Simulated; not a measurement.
# Monolayer H-TaSe2: surface electronic structure, part 4 of 4

Wanted: the bands by layer, the work function or ionisation potential, and valence spectra of monolayer H-TaSe2. The plain 1×1 cell leaves out the charge-density wave that the real sheet forms. Spin–orbit coupling is left out of the bands unless a step names it.

What experiments report for this system:
- Band energy, first non-dispersive CDW state, below Fermi level: 0.3 eV (ARPES; MBE monolayer on bilayer graphene; Weak non-dispersive feature seen near graphene K point, overlapping graphene pi bands; charge-density-wave phase on a substrate.). “Controlling structure and interfacial interaction of monolayer TaSe2 on bilayer graphene”, 2024, arxiv:2407.19207.
- Band energy, lower non-dispersive band, below Fermi level: 0.9 eV (ARPES; MBE-grown monolayer on bilayer graphene; 10 K; Weak non-dispersive state, seen in the graphene K-point spectrum and overlapping graphene pi bands; charge density wave phase). “Controlling structure and interfacial interaction of monolayer TaSe2 on bilayer graphene”, 2024, pmc:11018566.

DFT, LDA, plane-wave PAW, default files, scalar-relativistic.

So far, work function, upper face (eV): step 3 (relaxing the atoms) 5.57; step 4 (layer-resolved bands, DOS and potential) 5.62.

## (5) Other settings

This step: DFT, LDA, plane-wave PAW, default files, scalar-relativistic; changed: scf.occupations.method = "tetrahedron_uncorrected", scf.n_extra_bands = 4.

Some settings are changed to see whether the read-outs move.

input.yaml reads:

```yaml
crystal:
  lattice:
    - [3.3602347131, -0.0096528501, 0.0]
    - [1.6906392966, 2.9039644064, 0.0]
    - [0.0, 0.0, 18.32838834]
  atoms:
    - { symbol: Se, position: [0.833781645, 0.833781645, 0.5907776227] }
    - { symbol: Ta, position: [0.5004367101, 0.5004367101, 0.5], spin: -0.6 }
    - { symbol: Se, position: [0.833781645, 0.833781645, 0.4092223773] }
magnetization:
  spin_polarized: true
kpoints:
  mp_grid: { grid: [12, 12, 1] }
scf:
  occupations: { method: tetrahedron_uncorrected }
  n_extra_bands: 4
hamiltonian:
  xc: lda
  pseudopotentials: { kind: paw }
output:
  forces: true
  write_potential: true
  volumetric_format: []
  dos:
    projected: true
    de: 0.05
    e_range: [-30, 12]
    method: { smearing: { sigma: 0.12, scheme: gaussian } }
```

On the command line:

```console
$ dft run input.yaml --threads 2 --pin off --max-ram 4096MiB --backend cpu --events-out ev --progress --plain --runs-dir out
```

Numbers of over 12 decimals in the logs are rounded to 6 here.

The program printed:

```text
Warning: the band count 27 (scf.n_extra_bands) hosts the net moment |M| = 0.6000 μB (N_el = 45) but caps the reachable moment at 2·n_bands − N_el = 9.0000 μB, below the 28 bands that the automatic rule leaves for it — a moment growing past the seed, or the majority channel's smearing tail, pins there with fewer empty majority states than that count leaves; raise or omit scf.n_extra_bands unless the cap is intended
[...]
Crystal: 3 atoms, lattice volume = 179.148 Å³
Basis set: ecut = 420 eV, 3529 PW (Γ)
Bands: 27, of which v1, the nominal top of the filled ones, is band 23 counted from 1 (22 counted from 0)
Symmetry: 4 space group operations
[...]
k-points: 43 of 144 (time reversal used)
[...]
Starting moments: Σ|m| = 0.6 μB on 1 of 3 sites
[...]
SCF iter   9: F=—  HF=-20451.450484 eV  |F-HF|=—  |Δ(HF+E_count)|=   4.20e-4  Δρ=8.12e-4 (↑8.12e-4 ↓8.12e-4)  dr2=8.24e-8  dr2_m=1.08e-3  M=-0.082 μB ∫|m|=0.086 μB  β_m=0.30  ethr=2.22e-10  ⟨swp⟩=11.1  Hψ=19536  notcnv=0
[...]
spin-set hold released at iteration 9 (site moments contracting): the magnetisation degrees of freedom join the quasi-Newton model from the next iteration; the mixer history was flushed
SCF iter  10: F=—  HF=-20451.450784 eV  |F-HF|=—  |Δ(HF+E_count)|=   3.00e-4  Δρ=6.56e-4 (↑6.56e-4 ↓6.56e-4)  dr2=4.79e-8  dr2_m=7.07e-4  M=-0.072 μB ∫|m|=0.075 μB  β_m=0.54  ethr=1.83e-10  ⟨swp⟩=11.5  Hψ=20023  notcnv=0
[...]
SCF iter  17: F=-20451.451682 eV  HF=-20451.451682 eV  |F-HF|=2.55e-11  |Δ(HF+E_count)|=  7.02e-10  Δρ=6.74e-8 (↑6.74e-8 ↓6.04e-8)  dr2=1.16e-11  dr2_m=4.77e-12  M=-0.000 μB ∫|m|=0.000 μB  ethr=1.21e-12  ⟨swp⟩=6.0  Hψ=13965  notcnv=0
SCF 1 converged in 17 iterations: F = -20451.451682 eV  dr2 = 1.16e-11
[...]
SCF converged after 17 iterations
Magnetization: -0.0000 μB (22.5000 up, 22.5000 down)
Absolute magnetization: 0.0000 μB (∫|ρ↑−ρ↓|, with the PAW one-centre terms)
[...]
Per-site moments (μB) at R_I (Å): [(-4.2204408383894005e-7, 1.053988), (4.121605903136737e-7, 1.053988), (-4.220440838676052e-7, 1.053988)]
Free energy (F): -20451.451682 eV
[...]
Internal energy: -20451.451682 eV  (E = F + TS)
E sigma→0 (E₀):  -20451.451682 eV
Fermi energy:    0.402343 eV
[...]
--- Forces (eV/Å), atoms counted from 1 ---
  atom   1  Se    -0.00283001    -0.00162169     0.10097490
  atom   2  Ta     0.00566012     0.00324343     0.00000000
  atom   3  Se    -0.00283001    -0.00162169    -0.10097490
  max |Σ_I F_I| component: 9.53e-8 eV/Å
--- Band table (eV; the first three rows and the last of 86) ---
  k-point 0 ↑: bands = [... 19 lower, -1.3094, -0.2848, -0.2816, 0.9778, 3.9161, 3.9243, 4.0289, 4.0363]
  k-point 1 ↑: bands = [... 19 lower, -1.3626, -0.4673, -0.3133, 0.9351, 3.6293, 3.7382, 3.9251, 4.1285]
  k-point 2 ↑: bands = [... 19 lower, -1.1149, -0.8914, -0.5242, 0.7105, 3.1775, 3.6485, 3.7031, 4.6055]
  k-point 42 ↓: bands = [... 19 lower, -2.0759, -1.1956, -0.2712, 0.0350, 3.9148, 4.1887, 4.6872, 5.3080]
```

Elapsed: 39 s, on 2 threads of Arm Neoverse V2, shared host; peak memory 0.56 GiB.

Numbers from this step:

| Property | Result |
| --- | --- |
| free energy | -20451.4517 eV |
| Fermi energy | 0.4023 eV |
| DOS at the Fermi level | 2.615 states/eV/cell |
| work function, upper face | 5.610 eV |
| work function, lower face | 5.610 eV |

The DOS has structure finer than the step of the table below, so its rows give means over 0.5 eV, whole bins alone (the curve runs from -16.1 to 3.23 eV). Peaks (eV: height): total -12.38: 4.71, -3.58: 3.99, -2.77: 4.28, -1.38: 5.61; Se 4p -3.58: 2.45, -2.77: 3.08, -1.38: 4.04, -0.88: 1.97; Ta 5d -3.58: 1.12, -1.38: 1.32, -0.07: 1.92, 2.73: 1.85; Se 4s -12.38: 3.95; Ta 6s -13.97: 0.199, -13.68: 0.210, -5.28: 0.234, -4.97: 0.228.

* holds the states left over by the projection beside any projected weight of its own. Table of DOS by E, zero at the Fermi level; means over each step; values in states/eV/cell:

| E (eV) | total | Se 4p | Ta 5d | Se 4s | Ta 6s | Ta 6p* |
| --- | --- | --- | --- | --- | --- | --- |
| -15.0 | 0 | 0 | 0 | 0 | 3.1e-7 | 0 |
| -14.5 | 0.0960 | 0.00185 | 2.2e-4 | 0.0603 | 0.0335 | 1.0e-4 |
| -14.0 | 0.524 | 0.0157 | 0.00412 | 0.342 | 0.160 | 0.00199 |
| -13.5 | 0.683 | 0.0291 | 0.0153 | 0.484 | 0.149 | 0.00533 |
| -13.0 | 1.71 | 0.0549 | 0.0833 | 1.43 | 0.122 | 0.0184 |
| -12.5 | 3.94 | 0.0807 | 0.440 | 3.32 | 0.0675 | 0.0310 |
| -12.0 | 1.05 | 0.00754 | 0.162 | 0.873 | 0.00155 | 0.00325 |
| -11.5 | 6.0e-6 | 0 | 0 | 5.0e-6 | 0 | 0 |
| -11.0 | 0 | 0 | 0 | 0 | 0 | 0 |
| -10.5 | 0 | 0 | 0 | 0 | 0 | 0 |
| -10.0 | 0 | 0 | 0 | 0 | 0 | 0 |
| -9.5 | 0 | 0 | 0 | 0 | 0 | 0 |
| -9.0 | 0 | 0 | 0 | 0 | 0 | 0 |
| -8.5 | 0 | 0 | 0 | 0 | 0 | 0 |
| -8.0 | 0 | 0 | 0 | 0 | 0 | 0 |
| -7.5 | 0 | 0 | 0 | 0 | 0 | 0 |
| -7.0 | 0 | 0 | 0 | 0 | 0 | 0 |
| -6.5 | 0 | 0 | 0 | 0 | 0 | 0 |
| -6.0 | 0.153 | 0.0991 | 0.0261 | 0.00576 | 0.0200 | 0.00247 |
| -5.5 | 1.31 | 0.813 | 0.262 | 0.0617 | 0.153 | 0.0209 |
| -5.0 | 2.13 | 1.30 | 0.525 | 0.0791 | 0.193 | 0.0324 |
| -4.5 | 2.10 | 1.40 | 0.574 | 0.0561 | 0.0406 | 0.0318 |
| -4.0 | 2.35 | 1.55 | 0.482 | 0.143 | 0.126 | 0.0484 |
| -3.5 | 2.39 | 1.52 | 0.640 | 0.125 | 0.0651 | 0.0471 |
| -3.0 | 2.09 | 1.50 | 0.489 | 0.0393 | 0.0178 | 0.0411 |
| -2.5 | 2.65 | 1.73 | 0.848 | 0.0244 | 0.0134 | 0.0390 |
| -2.0 | 1.86 | 1.19 | 0.606 | 0.0196 | 0.00966 | 0.0347 |
| -1.5 | 4.24 | 3.06 | 1.00 | 0.0880 | 0.0138 | 0.0780 |
| -1.0 | 2.20 | 1.78 | 0.351 | 0.0204 | 0.00264 | 0.0466 |
| -0.5 | 1.21 | 0.598 | 0.545 | 0.00678 | 0.0190 | 0.0420 |
| 0.0 | 2.29 | 0.598 | 1.58 | 0.0255 | 0.0311 | 0.0600 |
| 0.5 | 1.00 | 0.239 | 0.713 | 0.00985 | 0.00949 | 0.0289 |
| 1.0 | 0.0289 | 0.00594 | 0.0220 | 6.2e-5 | 2.5e-5 | 8.0e-4 |
| 1.5 | 0 | 0 | 0 | 0 | 0 | 0 |
| 2.0 | 0.00565 | 0.00126 | 0.00374 | 3.1e-5 | 3.6e-4 | 2.6e-4 |
| 2.5 | 1.34 | 0.441 | 0.768 | 0.0141 | 0.0294 | 0.0848 |

Side by side:

| quantity | this run | base run | difference |
| --- | --- | --- | --- |
| work function, upper face (eV) | 5.6098 | 5.6172 | -0.00740 |
| work function, lower face (eV) | 5.6098 | 5.6172 | -0.00740 |
| DOS at the Fermi level (states/eV/cell) | 2.6154 | 2.6539 | -0.0385 |

The work function move by 0.01 eV at most against the base run, so this change doesn't matter for them.

## (6) Results

```json
{
  "work function": "5.62 eV"
}
```

What this shows: The Fermi level of monolayer H-TaSe2 lies 5.62 eV below the vacuum. At 1486.7 eV the valence spectrum has its highest listed peaks within 13 eV at 0.3 eV (Ta 5d), 1.4 eV (Se 4p), 2.6 eV (Se 4p), 3.7 eV (Se 4p) and 12.5 eV (Se 4s). The shell named is the one with most of the intensity, cross sections included, not always the one with most states there. In the main run, from 1486.7 eV towards hard X-rays the Se 4s share grows by 21 points, as its cross section falls more slowly with photon energy than those of the shells it gains on. No difference from the measured values is worked out, since they weren't matched one to one with these outputs. This material forms a charge-density wave below an ordering temperature, which the 1×1 cell can't hold. Runs of this task that aren't shown: a run on the same cell and settings as one shown. Small or evenly spaced maxima in the DOS and spectra can be ripples of the k-mesh. Spin–orbit coupling is left out, which matters for the heavy atoms here.

[Logs are printed without paths, hosts, clocks, repeated set-up lines and the standing remarks that a program may print on its own settings, such as how far it seeks lower states.]

[Hosts, paths, dates, database ids (printed as entryN), source tags and the programs' standing remarks are cut or masked in the printed files.]

[Maps of the electrostatic potential energy from the program leave out the sawtooth potential of an applied field or a dipole correction, so their vacuum need not be flat; work functions include it.]
